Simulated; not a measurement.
**Charge state 0 of H_O in ZnO (P6_3mc)**

How does the lattice of ZnO (P6_3mc) respond to H_O at charge 0, and which states lie at the filling edge? The model is a cell of 72 host atoms with 1 O taken out and 1 H put in.

Main program and level: unnamed code; plane-wave PAW DFT, r2SCAN and HSE06; relaxation and single points of a defect supercell.

Most raw output is cut from this account.

## Step 1: The structure

The cell holds 72 atoms: 36 Zn, 35 O and 1 H. Cell: a = 9.705 Å, b = 9.705 Å, c = 10.424 Å, α = 90.0°, β = 90.0°, γ = 120.0°. It derives from ZnO (space group P6_3mc). Nearest the centre at fractional (0.556, 0.444, 0.440): H35 at 0.00 Å, Zn62 at 1.97 Å, Zn30 at 1.97 Å, Zn38 at 1.97 Å, Zn33 at 1.98 Å, O60 at 3.21 Å, O64 at 3.21 Å, O28 at 3.21 Å.

Coordinates:

Known beforehand: the electronic dielectric constant, (5.30, 5.30, 5.34), and the static one, (10.11, 10.11, 10.97), computed on the host (DFPT, PBEsol).

The cell's shortest repeat is 9.7 Å.

The run is spin-polarised, with the moment locked to 1 μB.

## Step 2: Geometry, r2SCAN

Each atom starts 0.05 Å or so off its site in a random direction: a symmetric start keeps its symmetry, and would miss off-centre moves and Jahn–Teller distortions. Forces are taken at one point at (¼, ¼, ¼). The electron count is odd, so at least one spin is unpaired; this run locks the moment at 1 μB.

q0_M1.relax/input.yaml

```yaml
crystal:
  lattice:
    - [3.23489536, 0.0, 0.0]
    - [-1.61744768, 2.80150156, 0.0]
    - [0.0, 0.0, 5.21220825]
  atoms:
    - { symbol: Zn, position: [0.666667, 0.333333, 0.500418] }
    - { symbol: Zn, position: [0.333333, 0.666667, 0.000418] }
    - { symbol: O, position: [0.666667, 0.333333, 0.879892] }
    - { symbol: O, position: [0.333333, 0.666667, 0.379892] }
  supercell: [3, 3, 2]
  defects: [{ substitution: { at: 34, symbol: H } }]
basis:
  ecutwfc: 500
  xc_grid: 2
hamiltonian:
  xc: r2scan
  pseudopotentials: { kind: paw, paw: { folder: soft_1 } }
kpoints:
  mp_grid: { grid: [1, 1, 1], shift: [0.25, 0.25, 0.25] }
magnetization:
  spin_polarized: true
  initial_magnetization: 1
  spin_locking: { lock_magnetization: hard }
scf:
  occupations: { method: fixed }
  max_iter: 60
output:
  forces: true
  charged_corrections:
    epsilon: [5.3, 5.3, 5.34]
    static_epsilon: [10.11, 10.11, 10.97]
    defect_position: [0.555556, 0.444444, 0.439946]
relax:
  f_tol: 0.02
  max_steps: 60
  random_displacement: { amplitude: 0.05, seed: 539 }
checkpoint:
  write: "../q0_M1.relax.run"
  compress: false
  write_wavefunctions: true
  write_every: 100000
```

Started as:

```
dft run input.yaml --threads 32 --pin off --max-ram 84787MiB --backend cuda --events-out ev --progress --plain --runs-dir out --max-vram 78GiB
```

The job ended after 8.2 s (1 × NVIDIA GB200 with 32 threads of Arm Neoverse V2, shared host; peak memory 2.4 GiB).

The steps of the relaxation:

```
step  energy less that of the first step (eV)  largest force component (eV/Å)
   1                                   0.0000                          1.2855
   2                                  -0.6652                          0.7845
   3                                  -1.1058                          0.0736
   4                                  -1.1115                          0.0152
```

The atoms that moved most (Å, from the sites as typed, ahead of the random displacement):

| atom | dx | dy | dz | length |
| --- | --- | --- | --- | --- |
| Zn30 | -0.008 | -0.058 | 0.006 | 0.059 |
| Zn62 | 0.036 | 0.037 | 0.023 | 0.057 |
| O60 | -0.024 | -0.012 | 0.044 | 0.051 |
| Zn37 | 0.004 | -0.001 | 0.049 | 0.049 |
| O36 | 0.011 | -0.006 | 0.041 | 0.043 |
| Zn38 | -0.031 | 0.027 | 0.014 | 0.043 |
| O28 | -0.001 | 0.008 | 0.038 | 0.039 |
| O32 | 0.002 | 0.023 | -0.030 | 0.038 |

The largest force component ends at 0.0152 eV/Å, within the tolerance of 0.02 eV/Å. The energy fell by 1.11 eV, counted from the randomly displaced start.

Neighbours of H35 at the end:

```csv
atom,distance (Å)
Zn38,1.998
Zn33,2.010
Zn62,2.032
Zn30,2.036
O36,3.157
O60,3.160
O40,3.165
O32,3.173
O28,3.176
O64,3.187
O11,3.196
O43,3.199
O67,3.217
O59,3.218
O3,3.219
O27,3.227
```

## Step 3: Single point

Defect states can disperse in a cell of this size, so the energy is taken again at a 2×2×2 shifted mesh, on the relaxed structure. This run also reports how far each state near the gap is spread, and the spin density at the nuclei.

The sampling is now a 2×2×2 shifted mesh.

q0_M1.semi/input.yaml

```yaml
crystal:
  checkpoint: "../q0_M1.relax.run"
  host: checkpoint
basis:
  ecutwfc: 500
  xc_grid: 2
hamiltonian:
  xc: r2scan
  pseudopotentials: { kind: paw, paw: { folder: soft_1 } }
kpoints:
  mp_grid: { grid: [2, 2, 2], shift: [0.5, 0.5, 0.5] }
magnetization:
  spin_polarized: true
  initial_magnetization: 1
  spin_locking: { lock_magnetization: hard }
scf:
  occupations: { method: fixed }
  max_iter: 60
output:
  forces: true
  charged_corrections:
    epsilon: [5.3, 5.3, 5.34]
    static_epsilon: [10.11, 10.11, 10.97]
    defect_position: [0.555556, 0.444444, 0.439946]
  eigenvalues: true
  eigenstates: { localisation: true }
  efg: {}
checkpoint:
  read: "../q0_M1.relax.run"
  write: "../q0_M1.semi.run"
  compress: false
  write_wavefunctions: false
  write_every: 100000
```

Wall time 9.4 s (1 × NVIDIA GB200 with 32 threads); peak memory 2.4 GiB; 2.2 min of CPU time.

Under r2SCAN at a 2×2×2 shifted mesh the largest force component on this structure is 0.07 eV/Å.

From eigenstates.tsv, first k-point; energies on the run's zero. The participation number counts the atoms that a state is spread over, of 72; bands count from 0.

```csv
spin,band,energy (eV),occupation,participation,largest share on,share
down,315,6.367,1.00,47.7,O72,0.05
down,316,6.426,1.00,52.8,O47,0.04
down,317,6.444,1.00,49.8,O44,0.03
down,318,6.460,1.00,49.7,O31,0.05
down,319,6.577,1.00,54.6,O55,0.03
down,320,6.665,1.00,50.6,O23,0.04
down,321,9.419,0.00,67.3,Zn62,0.03
down,322,10.115,0.00,50.3,Zn38,0.05
down,323,10.154,0.00,48.7,H35,0.05
down,324,10.709,0.00,60.6,H35,0.03
down,325,10.817,0.00,33.1,H35,0.09
up,316,6.409,1.00,52.7,O47,0.04
up,317,6.428,1.00,49.5,O44,0.03
up,318,6.442,1.00,49.7,O31,0.05
up,319,6.560,1.00,54.7,O55,0.03
up,320,6.648,1.00,50.6,O23,0.04
up,321,9.373,1.00,66.9,Zn62,0.03
up,322,10.077,0.00,51.1,Zn38,0.05
up,323,10.113,0.00,49.5,H35,0.05
up,324,10.669,0.00,60.8,Zn69,0.03
up,325,10.773,0.00,32.7,H35,0.09
up,326,11.024,0.00,47.8,Zn38,0.06
```

The largest moments in the atoms' spheres: H35 0.01, O20 0.01, O52 0.01, O68 0.01, O4 0.01, O56 0.01 μB.

Contact couplings A = (2/3) μ0 ge μB gN μN ρs / (2S h), for each element's most abundant magnetic isotope:

| atom | isotope | distance from the centre (Å) | contact spin density (e/Å³) | A (MHz) |
| --- | --- | --- | --- | --- |
| O3 | 17O | 3.22 | 0.610 | -54.8 |
| O67 | 17O | 3.22 | 0.609 | -54.7 |
| Zn62 | 67Zn | 2.03 | 1.15 | 47.7 |
| Zn22 | 67Zn | 4.98 | 1.14 | 47.2 |
| Zn30 | 67Zn | 2.03 | 1.13 | 46.8 |
| O24 | 17O | 5.58 | 0.514 | -46.2 |
| O20 | 17O | 5.59 | 0.514 | -46.2 |
| O19 | 17O | 5.60 | 0.506 | -45.5 |
| O51 | 17O | 5.60 | 0.497 | -44.7 |
| O7 | 17O | 6.12 | 0.454 | -40.8 |

## Step 4: Geometry, HSE06

A change of functional changes the forces, most of all where a carrier localises, so the structure is relaxed again under HSE06.

The sampling is now one point at (¼, ¼, ¼).

q0_M1.hrelax/input.yaml

```yaml
crystal:
  checkpoint: "../q0_M1.relax.run"
  host: checkpoint
basis:
  ecutwfc: 420
  xc_grid: 2
hamiltonian:
  xc: hse06
  pseudopotentials: { kind: paw, paw: { folder: soft_1 } }
kpoints:
  mp_grid: { grid: [1, 1, 1], shift: [0.25, 0.25, 0.25] }
magnetization:
  spin_polarized: true
  initial_magnetization: 1
  spin_locking: { lock_magnetization: hard }
scf:
  occupations: { method: fixed }
  max_iter: 60
output:
  forces: true
  charged_corrections:
    epsilon: [5.3, 5.3, 5.34]
    static_epsilon: [10.11, 10.11, 10.97]
    defect_position: [0.555556, 0.444444, 0.439946]
relax:
  f_tol: 0.03
  max_steps: 40
  escape_saddle: false
checkpoint:
  write: "../q0_M1.hrelax.run"
  compress: false
  write_wavefunctions: true
  write_every: 100000
```

Wall time 35 s (1 × NVIDIA GB200 with 32 threads); peak memory 2.8 GiB.

The steps of the relaxation:

```csv
step,energy less that of the first step (eV),largest force component (eV/Å)
1,0.0000,0.0910
2,-0.0021,0.0547
3,-0.0032,0.0192
```

The atoms that moved most (Å):

| atom | dx | dy | dz | length |
| --- | --- | --- | --- | --- |
| Zn33 | 0.001 | 0.000 | -0.024 | 0.024 |
| Zn38 | -0.012 | 0.005 | 0.007 | 0.015 |
| Zn62 | 0.009 | 0.004 | 0.003 | 0.010 |
| Zn30 | 0.000 | -0.008 | 0.003 | 0.008 |
| Zn58 | 0.001 | 0.000 | -0.007 | 0.007 |
| H35 | 0.004 | -0.004 | 0.005 | 0.007 |
| O60 | 0.003 | 0.001 | -0.006 | 0.007 |
| O28 | 0.002 | -0.003 | -0.005 | 0.006 |

The largest force component ends at 0.0192 eV/Å, within the tolerance of 0.03 eV/Å. The energy fell by 0.00 eV.

Neighbours of H35 at the end:

| atom | distance (Å) |
| --- | --- |
| Zn38 | 2.016 |
| Zn30 | 2.038 |
| Zn33 | 2.039 |
| Zn62 | 2.039 |
| O36 | 3.169 |
| O32 | 3.169 |
| O40 | 3.170 |
| O60 | 3.170 |
| O28 | 3.184 |
| O64 | 3.185 |
| O11 | 3.200 |
| O43 | 3.205 |
| O59 | 3.217 |
| O3 | 3.218 |
| O67 | 3.219 |
| O27 | 3.222 |

## Step 5: Levels and charges at this geometry

This run also reports how far each state near the gap is spread, and the spin density at the nuclei.

q0_M1.hyb/input.yaml

```yaml
crystal:
  checkpoint: "../q0_M1.hrelax.run"
  host: checkpoint
basis:
  ecutwfc: 420
  xc_grid: 2
hamiltonian:
  xc: hse06
  pseudopotentials: { kind: paw, paw: { folder: soft_1 } }
kpoints:
  mp_grid: { grid: [1, 1, 1], shift: [0.25, 0.25, 0.25] }
magnetization:
  spin_polarized: true
  initial_magnetization: 1
  spin_locking: { lock_magnetization: hard }
scf:
  occupations: { method: fixed }
  max_iter: 60
output:
  forces: true
  charged_corrections:
    epsilon: [5.3, 5.3, 5.34]
    static_epsilon: [10.11, 10.11, 10.97]
    defect_position: [0.555556, 0.444444, 0.439946]
  eigenvalues: true
  eigenstates: { localisation: true }
  efg: {}
checkpoint:
  read: "../q0_M1.hrelax.run"
  write: "../q0_M1.hyb.run"
  compress: false
  write_wavefunctions: false
  write_every: 100000
```

It took 17 s on 1 × NVIDIA GB200 with 32 threads; peak memory 2.9 GiB; 3.1 min of CPU time.

Under HSE06 at one point at (¼, ¼, ¼), the highest filled state is spin up, spread over 66 of 72 atoms, and the lowest empty one, 0.33 eV above it, is spin down, spread over 68 of 72 atoms.

The largest moments in the atoms' spheres: O32 0.01, O60 0.01, O43 0.01, O27 0.01, O40 0.01, O59 0.01 μB.

Contact couplings A = (2/3) μ0 ge μB gN μN ρs / (2S h), for each element's most abundant magnetic isotope:

| atom | isotope | distance from the centre (Å) | contact spin density (e/Å³) | A (MHz) |
| --- | --- | --- | --- | --- |
| Zn62 | 67Zn | 2.04 | 2.29 | 95.3 |
| O67 | 17O | 3.22 | 0.956 | -85.9 |
| O3 | 17O | 3.22 | 0.948 | -85.2 |
| Zn22 | 67Zn | 4.98 | 1.69 | 70.1 |
| Zn30 | 67Zn | 2.04 | 1.36 | 56.6 |

## Step 6: Results

| Item | Value |
| --- | --- |
| charge | 0 |
| total moment | 1.00 μB, locked in the input |
| energy gained in the first finished relaxation of this state as set up | 1.11 eV, from the randomly displaced start |
| largest displacement from the ideal sites (HSE06) | 0.07 Å, counted against the far atoms |
| neighbours of H35 (HSE06) | Zn 2.02, Zn 2.04, Zn 2.04, Zn 2.04, O 3.17, O 3.17, O 3.17, O 3.17, O 3.18, O 3.18, O 3.20, O 3.20, O 3.22, O 3.22 Å |
| move of H35 off its site | 0.01 Å |
| states at the filling edge (r2SCAN, 2×2×2 shifted mesh) | highest filled above lowest empty |
| largest moment in an atom's sphere (r2SCAN, 2×2×2 shifted mesh) | 0.01 μB on H35, 0.0 Å from the centre |
| highest filled state at the first k-point (HSE06, one point at (¼, ¼, ¼)) | spin up, spread over 66 of 72 atoms |
| lowest empty state at the first k-point (HSE06, one point at (¼, ¼, ¼)) | 0.33 eV above it, spin down, spread over 68 of 72 atoms |
| largest moment in an atom's sphere (HSE06, one point at (¼, ¼, ¼)) | 0.01 μB on O32, 3.2 Å from the centre; 1 other comes within a tenth of that |

At charge 0 the cell relaxes by 1.11 eV from its start (a figure that depends in part on that start) in its first finished relaxation; after the last one (HSE06) atoms stand up to 0.07 Å from the ideal sites; at the first k-point (HSE06, one point at (¼, ¼, ¼)) the highest filled state is spread over 66 of 72 atoms and the lowest empty one lies 0.33 eV above it. The energy fell by 1.111 eV from the randomly displaced start; against the sites as typed, Zn30 ends farthest off, by 0.06 Å. Under r2SCAN at a 2×2×2 shifted mesh, the highest filled level lies above the lowest empty one, over k-points or spin channels, which fixed occupations don't describe. Under r2SCAN at a 2×2×2 shifted mesh, the place-levels run that reads this state adds a band-filling term of -0.85 eV, which it does where it finds carriers beyond a band edge of the host. Under r2SCAN the spin or a carrier reads as spread out; as far as it is, those hyperfine couplings shrink as the cell grows and aren't those of a centre alone. Under HSE06, from the first step to the last the energy fell by 0.003 eV, and the largest move was 0.024 Å (Zn33). Under HSE06 the spin or a carrier reads as spread out; as far as it is, those hyperfine couplings shrink as the cell grows and aren't those of a centre alone. What this leaves open (HSE06 results): one k-point off the zone centre stands for the whole zone.

[Logs are printed without paths, hosts, clocks, repeated set-up lines and the standing remarks that a program may print on its own settings, such as how far it seeks lower states.]

[Hosts, paths, dates, database ids (printed as entryN), source tags and the programs' standing remarks are cut or masked in the printed files.]

[A defect's name tells the site on which it was built; relaxed atoms can leave that site.]

[For some hosts the program warned that the k-mesh of the response run may be too coarse for force constants and the static dielectric constant; such warnings are not shown here.]
